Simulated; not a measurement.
# CdSe (P6_3mc): H_Se, q = +1, part 2 of 2

Aim: the structure, spin and electronic states of H_Se in CdSe (P6_3mc) with charge +1. The model is a cell of 72 host atoms with 1 Se taken out and 1 H put in.

Plane-wave PAW DFT, r2SCAN; relaxation and single points of a defect supercell at fixed charge in a uniform background.

So far: The starting structure; Geometry, r2SCAN.

## (2) Geometry, r2SCAN (continued)

Level of this step: plane-wave PAW DFT, r2SCAN; relaxation of all atoms of a defect supercell at fixed charge in a uniform background; PAW set soft_1.

Step by step:

| step | energy less that of the first step (eV) | largest force component (eV/Å) |
| --- | --- | --- |
| 1 | 0.0000 | 0.6542 |
| 2 | -0.4209 | 0.7334 |
| 3 | -0.7335 | 0.3564 |
| 4 | -0.9286 | 0.2974 |
| 5 | -1.0780 | 0.3089 |
| 6 | -1.1903 | 0.1699 |
| 7 | -1.2330 | 0.0864 |
| 8 | -1.2386 | 0.0610 |
| 9 | -1.2427 | 0.0314 |
| 10 | -1.2435 | 0.0092 |

The atoms that moved most (Å, from the sites as typed, ahead of the random displacement, the mean shift of all atoms taken out):

| atom | dx | dy | dz | length |
| --- | --- | --- | --- | --- |
| H36 | -0.570 | 0.329 | -0.472 | 0.810 |
| Cd61 | 0.541 | 0.298 | 0.210 | 0.653 |
| Cd29 | 0.012 | -0.615 | 0.209 | 0.650 |
| Cd34 | -0.205 | 0.116 | 0.306 | 0.386 |
| Cd37 | 0.190 | -0.108 | -0.311 | 0.380 |
| Se39 | 0.066 | -0.038 | -0.239 | 0.251 |
| Se59 | -0.149 | -0.059 | 0.120 | 0.200 |
| Se27 | -0.025 | 0.156 | 0.116 | 0.196 |

The largest force component ends at 0.0092 eV/Å, within the tolerance of 0.02 eV/Å. The energy fell by 1.24 eV, counted from the randomly displaced start.

Neighbours of H36 at the end:

| atom | distance (Å) |
| --- | --- |
| Cd34 | 1.930 |
| Cd37 | 1.933 |
| Se35 | 3.645 |
| Se12 | 3.761 |
| Se44 | 3.762 |
| Cd29 | 3.831 |
| Cd61 | 3.834 |
| Se59 | 4.019 |
| Se27 | 4.023 |

## (3) Single point

Defect states can disperse in a cell of this size, so the energy is taken again at a 2×2×2 shifted mesh, on the relaxed structure. This run also reports how far each state near the gap is spread.

The sampling is now a 2×2×2 shifted mesh.

qp1.point/input.yaml reads:

```yaml
crystal:
  checkpoint: "../qp1.relax.run"
  host: checkpoint
total_charge: 1
basis:
  ecutwfc: 500
  xc_grid: 2
hamiltonian:
  xc: r2scan
  pseudopotentials: { kind: paw, paw: { folder: soft_1 } }
kpoints:
  mp_grid: { grid: [2, 2, 2], shift: [0.5, 0.5, 0.5] }
scf:
  occupations: { method: fermi_dirac, width: 0.01 }
  max_iter: 60
output:
  forces: true
  eigenvalues: true
  charged_corrections:
    epsilon: [8.02, 8.02, 8.09]
    static_epsilon: [11.43, 11.43, 12.09]
    defect_position: [0.555556, 0.444444, 0.437971]
  eigenstates: { localisation: true }
  populations: true
  band_densities: [{ bands: [v1, v1] }, { bands: [c1, c1] }]
  write_density: true
  write_potential: true
  volumetric_format: npy
checkpoint:
  read: "../qp1.relax.run"
  write: "../qp1.point.run"
  compress: false
  write_wavefunctions: false
  write_every: 100000
```

Started as:

```console
$ dft run input.yaml --threads 5 --pin off --max-ram 37683MiB --backend cuda --events-out ev --progress --plain --runs-dir out
```

Numbers of over 12 decimals in the logs are rounded to 6 here.

Log:

```text
[...]
crystal.checkpoint: the structure is that of <dir>, a `relax` run, at its step 10: its result, under r2scan at a charge of 1 e; 72 atoms read, 0 with a starting moment; crystal.structure_sha256 for this input is
[...]
GPU FFT provider: cuFFT
GPU libraries: cuBLAS 13.8.2, cuFFT 12.4.0, cuSOLVER 12.3.4
Crystal: 72 atoms, lattice volume = 2079.577 Å³
Basis set: ecut = 500 eV, 52785 PW (Γ), exchange–correlation on 192×192×216 points (8 copies of the dense FFT grid, shifted against one another)
Bands: 768, of which v1, the nominal top of the filled ones, is band 640 counted from 1 (639 counted from 0)
Symmetry: 1 space group operations
[...]
k-points: 4 of 8 (time reversal used)
[...]
Stability of the state it starts from, as read at its close in the unpolarized treatment: not read negative (Ritz values of 1 − χ₀K, real part plus size of imaginary part, from 0.94 to 1.1, by its mixing steps under no symmetry)
[...]
GPU buffer pool allocated for 995328 grid points (all kernels)
[...]
SCF iter   7: F=-489467.455204 eV  HF=-489467.455204 eV  |F-HF|=1.07e-8  |Δ(HF+E_count)|=   2.79e-9  Δρ=9.78e-7  dr2=2.78e-8  dr2_τ=7.77e-10  ethr=7.81e-12  ⟨swp⟩=11.0  Hψ=26292  notcnv=0
SCF 1 converged in 7 iterations: F = -489467.455204 eV  dr2 = 2.78e-8
[...]
SCF converged after 7 iterations
Free energy (F): -489467.455204 eV
[...]
Internal energy: -489467.455204 eV  (E = F + TS)
E sigma→0 (E₀):  -489467.455204 eV
Fermi energy:    7.344165 eV
[...]
--- Forces (eV/Å), atoms counted from 1 ---
  atom   1  Cd     0.01967880    -0.01113263     0.01604690
  atom   2  Cd    -0.01429383     0.01683271     0.00610951
  [... 9 atoms left out ...]
  atom  12  Se    -0.01713353    -0.00096982    -0.01819738
  [... 14 atoms left out ...]
  atom  27  Se    -0.00372358    -0.02090907    -0.02102338
  [... 1 atom left out ...]
  atom  29  Cd     0.00541118     0.00793465    -0.00052269
  [... 4 atoms left out ...]
  atom  34  Cd    -0.00741566     0.00666143     0.00284773
  [... 1 atom left out ...]
  atom  36  H     -0.00070963    -0.00070881     0.00660497
  atom  37  Cd     0.02063645    -0.01121181     0.02511404
  [... 1 atom left out ...]
  atom  39  Se     0.01368070    -0.00439620    -0.02815372
  [... 4 atoms left out ...]
  atom  44  Se    -0.00588068     0.01132779    -0.01500953
  [... 14 atoms left out ...]
  atom  59  Se     0.01621539     0.01696572    -0.02684922
  [... 1 atom left out ...]
  atom  61  Cd    -0.00382527    -0.01261617    -0.00195228
  [... 11 atoms left out ...]
  max |Σ_I F_I| component: 8.85e-4 eV/Å
[...]
F Makov-Payne    = n/a  (the rows are of the electrons' constant alone; dft place-levels tells what screens the charge)
[...]
--- Band table (eV) ---
[...]
[... further k-points left out ...]
--- Löwdin populations: 72 sites ---
  site symbol       q [e]
     0     Cd     18.7323
     1     Cd     18.7324
  [... 9 atoms left out ...]
    11     Se     17.0846
  [... 14 atoms left out ...]
    26     Se     17.0683
  [... 1 atom left out ...]
    28     Cd     18.7836
  [... 4 atoms left out ...]
    33     Cd     18.7309
  [... 1 atom left out ...]
    35      H      1.5528
    36     Cd     18.7316
  [... 1 atom left out ...]
    38     Se     17.0611
  [... 4 atoms left out ...]
    43     Se     17.0844
  [... 14 atoms left out ...]
    58     Se     17.0684
  [... 1 atom left out ...]
    60     Cd     18.7837
  [... 11 atoms left out ...]
  spilling = 0.004867 (of n_electrons = 1280.000000)
--- Band densities, each state counted as filled ---
  window                                       electrons  max residual (eV)  cut levels
  bands: [v1, v1]                               2.000000             2.5e-9           0
  bands: [c1, c1]                               2.000000             9.9e-5           0
```

Elapsed: 30 s, on 1 × NVIDIA H100 80GB HBM3 with 5 threads of AMD EPYC 7R13 (Zen 3), shared host; peak memory 6.2 GiB.

Under r2SCAN at a 2×2×2 shifted mesh the largest force component on this structure is 0.03 eV/Å.

From eigenstates.tsv, first k-point; energies on the run's zero. The participation number counts the atoms that a state is spread over, of 72; bands count from 0.

```
spin  band  energy (eV)  occupation  participation  largest share on  share
both   634        6.034        2.00           42.4              Se72   0.05
both   635        6.072        2.00           44.4              Se16   0.05
both   636        6.089        2.00           41.4              Se64   0.05
both   637        6.122        2.00           43.8              Se48   0.04
both   638        6.236        2.00           45.3              Se67   0.04
both   639        6.298        2.00           44.1              Se24   0.04
both   640        8.733        0.00           66.2              Cd61   0.03
both   641        9.072        0.00           30.5              Cd37   0.09
both   642        9.232        0.00           37.3              Cd29   0.10
both   643        9.480        0.00           50.0              Cd61   0.06
both   644        9.627        0.00           48.4              Cd61   0.06
```

Under r2SCAN at the first k-point of a 2×2×2 shifted mesh, the highest filled state is spread over 44 of 72 atoms, and the lowest empty one, 2.44 eV above it, is spread over 66 of 72 atoms.

Valence electrons by atom (Löwdin), nearest atoms first, with the excess over far atoms of the same element, which can also hold differences between inequivalent host sites (the log counts sites from 0):

```csv
atom,distance from the centre (Å),electrons,excess
H36,0.81,1.553,-
Cd37,2.36,18.732,-0.002
Cd34,2.37,18.731,-0.003
Cd61,3.30,18.784,0.050
Cd29,3.31,18.784,0.050
Se39,4.10,17.061,-0.019
Se59,4.15,17.068,-0.011
Se27,4.16,17.068,-0.011
```

Smooth density of the highest filled band in the ac plane at fractional y = 0.444, through the centre, with atoms of Cd and Se and H within 0.45 Å of it.

Ten even steps from '0' (-0.54 × 1e-2 Å⁻³) to '9' (1.18 × 1e-2 Å⁻³), each cell a mean:
```
3333456546764333346534664333346644775
3333479505974333458613874333358922775
3333457644543333345544543333345643443
3333333333333333333333333333333333333
3333333333333333333333333333333333333
3333333454433333333444333333333455433
3444333455333343333444333334433344433
4444433333333444433333333344433333333
3333333333333444333333333333333333333
3333333333333333333333333333333333333
3333333333333333333333333333333333333
3333333333333333333333333333333333333
3333333333443333333333333333333333333
3333334423443333333333333333333432343
3333334433333333333333333333333333333
3333333333333333333333333333333333333
3333333333333333333333333333333333333
3333334555333333333444333333333455433
4444333554334444333333333444433455433
4554433333334444333333334454433333333
3443333333333333333333333333333333333
3333333333333333333333333333333333333
3333333333333333333333333333333333333
3333333333433333333333333333333333443
```
Columns run along a (13.0 Å), rows up along c (14.2 Å). Atoms in or near the plane, at fractional coordinates: Cd at (0.22, 0.25), Se at (0.22, 0.44), Cd at (0.23, 0.74), Se at (0.22, 0.93), Cd at (0.54, 0.27), H at (0.53, 0.40), Cd at (0.55, 0.75), Se at (0.55, 0.94), Cd at (0.89, 0.25), Se at (0.89, 0.44), Cd at (0.89, 0.76), Se at (0.89, 0.94).

Smooth density of the lowest empty band in the ac plane at fractional y = 0.444, through the centre, with atoms of Cd and Se and H within 0.45 Å of it.

Values in units of 1e-3 Å⁻³, 13 rows by 16 columns, each cell a mean:
```
0.7 0.7 1.7 0.9 2.4 0.5 0.8 0.9 1.9 2.2 0.9 0.8 0.5 2.9 1.0 1.5
0.4 0.3 1.0 2.2 1.7 0.5 0.5 0.6 2.5 2.6 0.5 0.4 0.4 1.7 2.1 0.6
0.7 0.6 1.3 1.2 1.5 1.3 0.9 1.7 1.6 1.9 1.8 0.8 1.1 1.6 1.5 1.5
0.5 0.5 1.0 2.4 1.6 0.8 0.5 1.1 2.6 2.5 1.5 0.7 0.7 1.2 2.5 1.0
0.4 0.4 0.6 1.3 0.9 0.4 0.7 0.5 1.6 1.6 0.5 0.4 0.3 0.7 1.2 0.5
0.9 1.0 0.5 0.3 0.4 0.7 1.5 1.7 1.3 0.9 0.8 1.0 1.0 0.5 0.3 0.4
1.3 1.4 0.8 3.6 2.0 1.1 3.5 3.4 1.5 0.6 0.9 1.5 0.9 2.3 4.7 1.1
0.7 0.7 1.9 1.4 1.2 0.6 1.3 2.2 4.1 1.0 0.6 0.7 0.4 3.1 0.5 1.1
0.7 0.6 0.9 1.0 0.7 0.4 0.4 2.0 3.8 3.4 1.7 0.7 0.6 0.9 1.2 1.1
0.5 0.5 1.0 1.8 0.9 0.6 0.4 1.4 2.9 2.1 1.4 0.5 0.9 1.3 2.1 1.3
0.4 0.4 0.6 1.0 0.7 0.4 0.5 0.5 1.3 1.2 0.5 0.9 0.4 0.9 1.0 0.6
0.4 0.5 0.6 0.6 0.4 0.3 0.4 0.5 0.6 0.5 0.5 0.6 0.6 0.7 0.6 0.4
1.3 1.4 0.6 0.5 0.5 0.9 1.3 0.8 0.5 0.5 1.0 1.8 1.2 0.6 0.8 0.5
```
Columns run along a (13.0 Å), rows up along c (14.2 Å). Atoms in or near the plane, at fractional coordinates: Cd at (0.22, 0.25), Se at (0.22, 0.44), Cd at (0.23, 0.74), Se at (0.22, 0.93), Cd at (0.54, 0.27), H at (0.53, 0.40), Cd at (0.55, 0.75), Se at (0.55, 0.94), Cd at (0.89, 0.25), Se at (0.89, 0.44), Cd at (0.89, 0.76), Se at (0.89, 0.94).

Electrostatic potential energy in the ac plane at fractional y = 0.444, through the centre, with atoms of Cd and Se and H within 0.45 Å of it. With pseudopotentials it is smooth inside the atoms' cores, unlike the true potential.

Ten even steps from '0' (-21 eV) to '9' (12 eV), each cell a mean:
```
9888984454489888885455378888886366458
9999963898369999983699458999985499548
9999985444589999996444489999998544579
9999998877899999999877899999999877889
9999987433689999986323589999997421258
9999973000158999972000158999985100026
9999973000158999973000158999986200137
9888987544689988987545689988998765689
9999999999999999999999999999999999999
9999999999999999999999999999999999999
9999999999999999999999999999999999999
9888898777899888899999999999999877789
9888885454478877789999999999997445458
9999973798368888887789999999996389737
9999986444589999996589999999998544468
9999998877899999987666899999999877899
9999985334689999862001489999997533579
9999851000279999850000279999984000038
9999861000379999874212589988984100148
9989986545789999998888999888998644689
9999999999999999999999999999999999999
9999999999999999999999999999999999999
9999999999999999999999999988999999999
9888998878999888999877899888898766789
```
Columns run along a (13.0 Å; values clipped at the 3rd and 97th percentile), rows up along c (14.2 Å). Atoms in or near the plane, at fractional coordinates: Cd at (0.22, 0.25), Se at (0.22, 0.44), Cd at (0.23, 0.74), Se at (0.22, 0.93), Cd at (0.54, 0.27), H at (0.53, 0.40), Cd at (0.55, 0.75), Se at (0.55, 0.94), Cd at (0.89, 0.25), Se at (0.89, 0.44), Cd at (0.89, 0.76), Se at (0.89, 0.94).

From the caveats of place-levels on the r2SCAN run of this state at a 2×2×2 shifted mesh, each cut to its opening words:

- charge +1: how wide its charge is, is not read beside other atoms or cores, and a band state would take no correction
- charge +1: its displacements don't fall off away from the defect: farther atoms stand 0.053 Å off the host's places

## (4) Outcome

```
charge                                                                 : +1
total moment                                                           : none, the run has no spin polarisation
energy gained in the first finished relaxation of this state as set up : 1.24 eV, from the randomly displaced start
largest displacement from the ideal sites                              : 0.81 Å
neighbours of H36                                                      : Cd 1.93, Cd 1.93, Se 3.64, Se 3.76, Se 3.76, Cd 3.83, Cd 3.83 Å
move of H36 off its site                                               : 0.81 Å
highest filled state at the first k-point                              : spread over 44 of 72 atoms
lowest empty state at the first k-point                                : 2.44 eV above it, spread over 66 of 72 atoms
```

What this shows: At charge +1 the cell relaxes by 1.24 eV from its start (a figure that depends in part on that start) in its first finished relaxation; after the last one (r2SCAN) atoms stand up to 0.81 Å from the ideal sites; at the first k-point the highest filled state is spread over 44 of 72 atoms and the lowest empty one lies 2.44 eV above it. place-levels (r2SCAN) holds charge +1 at 0 μB, and puts (+2/+1) at 0.00 eV (with band filling) and (+1/0) at 1.90 eV (no change of the lowest state) above the valence top, with a gap of 1.10 eV. The energy fell by 1.243 eV from the randomly displaced start; against the sites as typed, H36 ends farthest off, by 0.81 Å, once the mean shift is taken out. H36 ends 0.81 Å from where it was put, so the defect's name tells the start alone. Against a neutral run at the same places, place-levels reads the difference in charge as wide (4.37 Å where it is widest against the cell, wide from 1.95 Å); the carrier so read can be that of either run. What this leaves open: r2SCAN makes the gap too small and tends to spread out bound carriers; spin–orbit coupling, which can matter with heavy atoms, is left out.

[Logs are printed without paths, hosts, clocks, repeated set-up lines and the standing remarks that a program may print on its own settings, such as how far it seeks lower states.]

[Hosts, paths, dates, database ids (printed as entryN), source tags and the programs' standing remarks are cut or masked in the printed files.]

[A defect's name tells the site on which it was built; relaxed atoms can leave that site.]

[For some hosts the program warned that the k-mesh of the response run may be too coarse for force constants and the static dielectric constant; such warnings are not shown here.]
